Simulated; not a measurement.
# V_Ca (0) in a 54-atom cell of CaO (Fm-3m), part 2 of 2

How does the lattice of CaO (Fm-3m) respond to V_Ca at charge 0, and which states lie at the filling edge? The model is a cell of 54 host atoms with 1 Ca taken out.

Plane-wave PAW DFT, r2SCAN; relaxation and single points of a defect supercell.

So far: The structure; Relaxation, r2SCAN.

## 2. Relaxation, r2SCAN (continued)

Level of this step: plane-wave PAW DFT, r2SCAN; relaxation of all atoms of a defect supercell; PAW set soft_1.

The steps of the relaxation:

```
step  energy less that of the first step (eV)  largest force component (eV/Å)
   1                                   0.0000                          1.6582
   2                                  -1.5512                          0.5076
   3                                  -1.6897                          0.0235
   4                                  -1.6897                          0.0229
   5                                  -1.6900                          0.0019
```

The atoms that moved most (Å, from the sites as typed, ahead of the random displacement, the mean shift of all atoms taken out):

```
atom      dx      dy      dz  length
 O44  -0.199   0.000   0.000   0.199
 O34   0.199   0.000   0.000   0.199
 O32   0.000  -0.199   0.000   0.199
 O46   0.000   0.199   0.000   0.199
 O50   0.000   0.000   0.199   0.199
 O28   0.000   0.000  -0.199   0.199
Ca37   0.000   0.044  -0.044   0.062
Ca13   0.044   0.000  -0.044   0.062
```

The largest force component ends at 0.0019 eV/Å, within the tolerance of 0.02 eV/Å. The energy fell by 1.69 eV, counted from the randomly displaced start.

Neighbours of the ideal centre at the end:

```
atom  distance (Å)
 O46         2.626
 O34         2.630
 O50         2.632
 O28         2.633
 O44         2.635
 O32         2.639
Ca52         3.374
Ca15         3.375
Ca47         3.375
 Ca9         3.377
Ca39         3.378
Ca35         3.378
Ca13         3.381
Ca45         3.382
Ca21         3.383
Ca37         3.383
```

## 3. Single point on the relaxed structure

The relaxed structure is kept and the sampling changed to a 2×2×2 shifted mesh. This run also reports how far each state near the gap is spread.

The sampling is now a 2×2×2 shifted mesh.

File q0.point/input.yaml:

```yaml
crystal:
  checkpoint: "../q0.relax_smeared.run"
  host: checkpoint
basis:
  ecutwfc: 500
  xc_grid: 2
hamiltonian:
  xc: r2scan
  pseudopotentials: { kind: paw, paw: { folder: soft_1 } }
kpoints:
  mp_grid: { grid: [2, 2, 2], shift: [0.5, 0.5, 0.5] }
scf:
  occupations: { method: fermi_dirac, width: 0.01 }
  max_iter: 80
output:
  forces: true
  eigenvalues: true
  charged_corrections:
    epsilon: 3.85
    static_epsilon: 16.67
    defect_position: [0.666667, 0.666667, 0.333333]
  eigenstates: { localisation: true }
  populations: true
  band_densities: [{ bands: [v1, v1] }, { bands: [c1, c1] }]
  write_density: true
  write_potential: true
  volumetric_format: npy
checkpoint:
  read: "../q0.relax_smeared.run"
  write: "../q0.point.run"
  compress: false
  write_wavefunctions: false
  write_every: 100000
```

Launch:

```bash
> dft run input.yaml --threads 4 --pin off --max-ram 15073MiB --backend cpu --events-out ev --progress --plain --runs-dir out
```

Numbers of over 12 decimals in the logs are rounded to 6 here.

Log:

```text
[...]
crystal.checkpoint: the structure is that of <dir>, a `relax` run, at its step 5: its result, under r2scan at a charge of 0 e; 53 atoms read, 0 with a starting moment; crystal.structure_sha256 for this input is
[...]
Crystal: 53 atoms, lattice volume = 778.345 Å³
Basis set: ecut = 500 eV, 19795 PW (Γ), exchange–correlation on 160×160×160 points (8 copies of the dense FFT grid, shifted against one another)
Bands: 264, of which v1, the nominal top of the filled ones, is band 211 counted from 1 (210 counted from 0)
Symmetry: 1 space group operations
[...]
k-points: 4 of 8 (time reversal used)
[...]
Stability of the state it starts from, as read at its close in the unpolarized treatment: not read negative (Ritz values of 1 − χ₀K, real part plus size of imaginary part, from 0.99 to 1.0, by its mixing steps under no symmetry)
[...]
SCF iter  15: F=-62808.964796 eV  HF=-62808.964796 eV  |F-HF|=3.66e-8  |Δ(HF+E_count)|=   1.27e-8  Δρ=1.62e-6  dr2=4.04e-8  dr2_τ=4.82e-10  ethr=2.37e-11  ⟨swp⟩=23.5  Hψ=8043  notcnv=0
SCF 1 converged in 15 iterations: F = -62808.964796 eV  dr2 = 4.04e-8
[...]
SCF converged after 15 iterations
Free energy (F): -62808.964796 eV
[...]
Internal energy: -62808.949521 eV  (E = F + TS)
E sigma→0 (E₀):  -62808.957158 eV
Entropy (-TS):   -0.015275 eV (-0.288 meV/atom)
Fermi energy:    6.367295 eV
[...]
--- Forces (eV/Å), atoms counted from 1 ---
  atom   1  Ca     0.01348116     0.01349218     0.00313680
  atom   2  O     -0.00397879    -0.00321264     0.00931780
  [... 6 atoms left out ...]
  atom   9  Ca    -0.01062555     0.01126601    -0.00166205
  [... 5 atoms left out ...]
  atom  15  Ca     0.01409914     0.01463196     0.01416840
  [... 12 atoms left out ...]
  atom  28  O      0.01463291     0.01417173     0.01689325
  [... 3 atoms left out ...]
  atom  32  O      0.01435884     0.01775722     0.01407441
  [... 1 atom left out ...]
  atom  34  O     -0.01693040    -0.01482117    -0.01450396
  [... 9 atoms left out ...]
  atom  44  O      0.01766158     0.01385450     0.01469032
  [... 1 atom left out ...]
  atom  46  O     -0.01515167    -0.01660677    -0.01381820
  atom  47  Ca    -0.00058267     0.01038892    -0.01256389
  [... 2 atoms left out ...]
  atom  50  O     -0.01401848    -0.01283590    -0.01783151
  [... 1 atom left out ...]
  atom  52  Ca     0.01518760     0.01471350     0.01203036
  [... 1 atom left out ...]
  max |Σ_I F_I| component: 2.73e-2 eV/Å
--- Band table (eV) ---
[...]
[... further k-points left out ...]
--- Löwdin populations: 53 sites ---
  site symbol       q [e]
     0     Ca      8.3361
     1      O      7.3247
  [... 6 atoms left out ...]
     8     Ca      8.3323
  [... 5 atoms left out ...]
    14     Ca      8.3322
  [... 12 atoms left out ...]
    27      O      7.2882
  [... 3 atoms left out ...]
    31      O      7.2884
  [... 1 atom left out ...]
    33      O      7.2884
  [... 9 atoms left out ...]
    43      O      7.2884
  [... 1 atom left out ...]
    45      O      7.2884
    46     Ca      8.3322
  [... 2 atoms left out ...]
    49      O      7.2883
  [... 1 atom left out ...]
    51     Ca      8.3321
  [... 1 atom left out ...]
  spilling = 0.017841 (of n_electrons = 422.000000)
--- Band densities, each state counted as filled ---
  window                                       electrons  max residual (eV)  cut levels
  bands: [v1, v1]                               2.000000             5.6e-7           1
  bands: [c1, c1]                               2.000000             5.6e-7           1
```

The job ended after 1.8 min (4 threads of Arm Neoverse V2, shared host; peak memory 4.9 GiB).

The column dr2 measures how far the density is from self-consistency, as an energy; F and HF (Harris–Foulkes) agree once it is small.

Under r2SCAN at a 2×2×2 shifted mesh the largest force component on this structure is 0.02 eV/Å.

From eigenstates.tsv, first k-point; energies on the run's zero. The participation number counts the atoms that a state is spread over, of 53; bands count from 0.

```
spin  band  energy (eV)  occupation  participation  largest share on  share
both   204        6.141        2.00           20.1               O10   0.09
both   205        6.141        2.00           20.1               O36   0.08
both   206        6.155        2.00           20.5                O2   0.06
both   207        6.229        2.00           13.8               O34   0.15
both   208        6.229        2.00           13.8               O28   0.16
both   209        6.284        2.00           27.7               O28   0.05
both   210        6.438        0.00           23.5               O34   0.07
both   211        6.438        0.00           23.5               O28   0.09
both   212       11.327        0.00           41.8              Ca25   0.04
both   213       11.378        0.00           41.7              Ca21   0.04
both   214       11.378        0.00           41.7               Ca5   0.04
```

Löwdin populations of the atoms near the centre, and their excess over far atoms of the same element, which can also hold differences between inequivalent host sites (the log counts sites from 0):

```
atom  distance from the centre (Å)  electrons  excess
 O46                          2.63      7.288  -0.035
 O34                          2.63      7.288  -0.035
 O50                          2.63      7.288  -0.035
 O28                          2.63      7.288  -0.035
 O44                          2.64      7.288  -0.035
 O32                          2.64      7.288  -0.035
Ca52                          3.37      8.332  -0.006
Ca15                          3.37      8.332  -0.006
```

Valence density in the ac plane at fractional y = 0.667, through the centre, with atoms of Ca within 0.45 Å of it. It is the smooth field of the valence electrons, not physical close to the nuclei.

Ten even steps from '_' (0.0 e/Å³) to '@' (6.4 e/Å³), each cell a mean:
```
%%**::__________::**%%++..__________--####==..________..++
::::..____________..----..____________..::::____________..
__________________________________________________________
__________________________________________________________
__________________________________________________________
____________________________________..________________....
==..__________..==++--____________::++==..__________..==**
@@++..________..++@@%%==__________--##@@**::________..==%%
%%**::__________::##@@**::________..==%%%%==__________..++
----..____________::==--..__________..--==::____________..
__________________________________________________________
__________________________________________________________
__________________________________________________________
________________....__________________________________....
--..__________..==++--..____________________________..==++
%%==..________..++@@%%==..__________________________..++@@
%%**::__________::**%%**::____________________________::**
----..____________..----..______________________________..
__________________________________________________________
__________________________________________________________
__________________________________________________________
________________....______________......______________....
==..__________::==++--____________--****::__________..==**
@@++..________..**@@%%--__________::##@@##::________..++@@
```
Columns run along a (10.3 Å), rows up along c (10.3 Å). Atoms in or near the plane, at fractional coordinates: Ca at (0.99, 0.01), Ca at (0.99, 0.33), Ca at (0.00, 0.67), Ca at (0.33, 0.00), Ca at (0.34, 0.33), Ca at (0.34, 0.66), Ca at (0.67, 0.01), Ca at (0.67, 0.66).

Electrostatic potential energy in the ac plane at fractional y = 0.667, through the centre, with atoms of Ca within 0.45 Å of it. With pseudopotentials it is smooth inside the atoms' cores, unlike the true potential.

Values in eV, 13 rows by 16 columns, each cell a mean:
```
-38 -11   8   9  -6 -38 -28   3  10   4 -24 -35  -3   9   7 -16
  5   5   9  11  10   5   3   7  10  11   8   4   6   9  10   9
  8  10  10   8   5   7  10  10   9   6   7  10  11   9   6   4
-22   5  10   4 -22 -29  -2   9   7 -14 -33  -8   9   9  -4 -35
-52 -14   8   8 -16 -53 -34   3   8  -7 -47 -45  -1   9   3 -32
 -7  -3   7  10   8  -5 -10   4  10   9  -1 -11   1   9  10   5
  9  10  10   9   8   8   9  10  12  13  12  10   9   9   8   8
 -4   9  10   5 -14 -15   4  11  13  13  13  13  12   9  -4 -19
-48  -5   9   7 -23 -56 -28   5  12  13  13  13  13  10  -3 -47
-24  -7   8  10   4 -17 -20   2  11  13  13  13  13  12   9  -5
  7   8   9  10  10   9   7   8   9  10  11  13  13  12  10   9
  3  10  10   5  -4   1   9  11   7  -3  -5   6  11   9   0  -7
-39  -1   9   4 -32 -48 -13   8   7 -16 -52 -30   4   8  -7 -48
```
Columns run along a (10.3 Å; values clipped at the 3rd and 97th percentile), rows up along c (10.3 Å). Atoms in or near the plane, at fractional coordinates: Ca at (0.99, 0.01), Ca at (0.99, 0.33), Ca at (0.00, 0.67), Ca at (0.33, 0.00), Ca at (0.34, 0.33), Ca at (0.34, 0.66), Ca at (0.67, 0.01), Ca at (0.67, 0.66).

From the caveats of place-levels on the r2SCAN run of this state at a 2×2×2 shifted mesh, each cut to its opening words:

- charge 0: its alignment with the host at atomic sites is doubtful: the cell is too small to show whether the defect's potential has decayed: take a larger one

## 4. Results

```yaml
charge: 0
total_moment: none, the run has no spin polarisation
energy_over_the_lowest_state_of_this_charge_uncorrected: 0.11 eV
energy_gained_in_the_first_finished_relaxation_of_this_state_as_set_up: 1.69 eV, from the randomly displaced start
largest_displacement_from_the_ideal_sites: 0.20 Å
atoms_nearest_to_the_centre: O 2.63, O 2.63, O 2.63, O 2.63, O 2.64, O 2.64 Å
states_at_the_filling_edge: filled in part
```

At charge 0 the cell relaxes by 1.69 eV from its start (a figure that depends in part on that start) in its first finished relaxation; after the last one (r2SCAN) atoms stand up to 0.20 Å from the ideal sites. place-levels (r2SCAN) holds charge 0 at 2 μB (lowest) and 0 μB (0.11 eV over the lowest), and puts (+1/0) at 0.00 eV (with band filling) and (0/−1) at 0.12 eV above the valence top, with a gap of 4.20 eV. Another run of this charge, with another spin or start, lies 0.11 eV lower under r2SCAN at a 2×2×2 shifted mesh, a margin that sampling or further relaxation can turn. The energy fell by 1.690 eV from the randomly displaced start; against the sites as typed, O44 ends farthest off, by 0.20 Å, once the mean shift is taken out. Under r2SCAN at a 2×2×2 shifted mesh, some levels at the filling edge are filled in part, under a smearing of 0.01 eV. Fixed occupations did not converge here, and a width of 0.01 eV did. What this leaves open: r2SCAN makes the gap too small and tends to spread out bound carriers.

[Logs are printed without paths, hosts, clocks, repeated set-up lines and the standing remarks that a program may print on its own settings, such as how far it seeks lower states.]

[Hosts, paths, dates, database ids (printed as entryN), source tags and the programs' standing remarks are cut or masked in the printed files.]

[A defect's name tells the site on which it was built; relaxed atoms can leave that site.]

[For some hosts the program warned that the k-mesh of the response run may be too coarse for force constants and the static dielectric constant; such warnings are not shown here.]
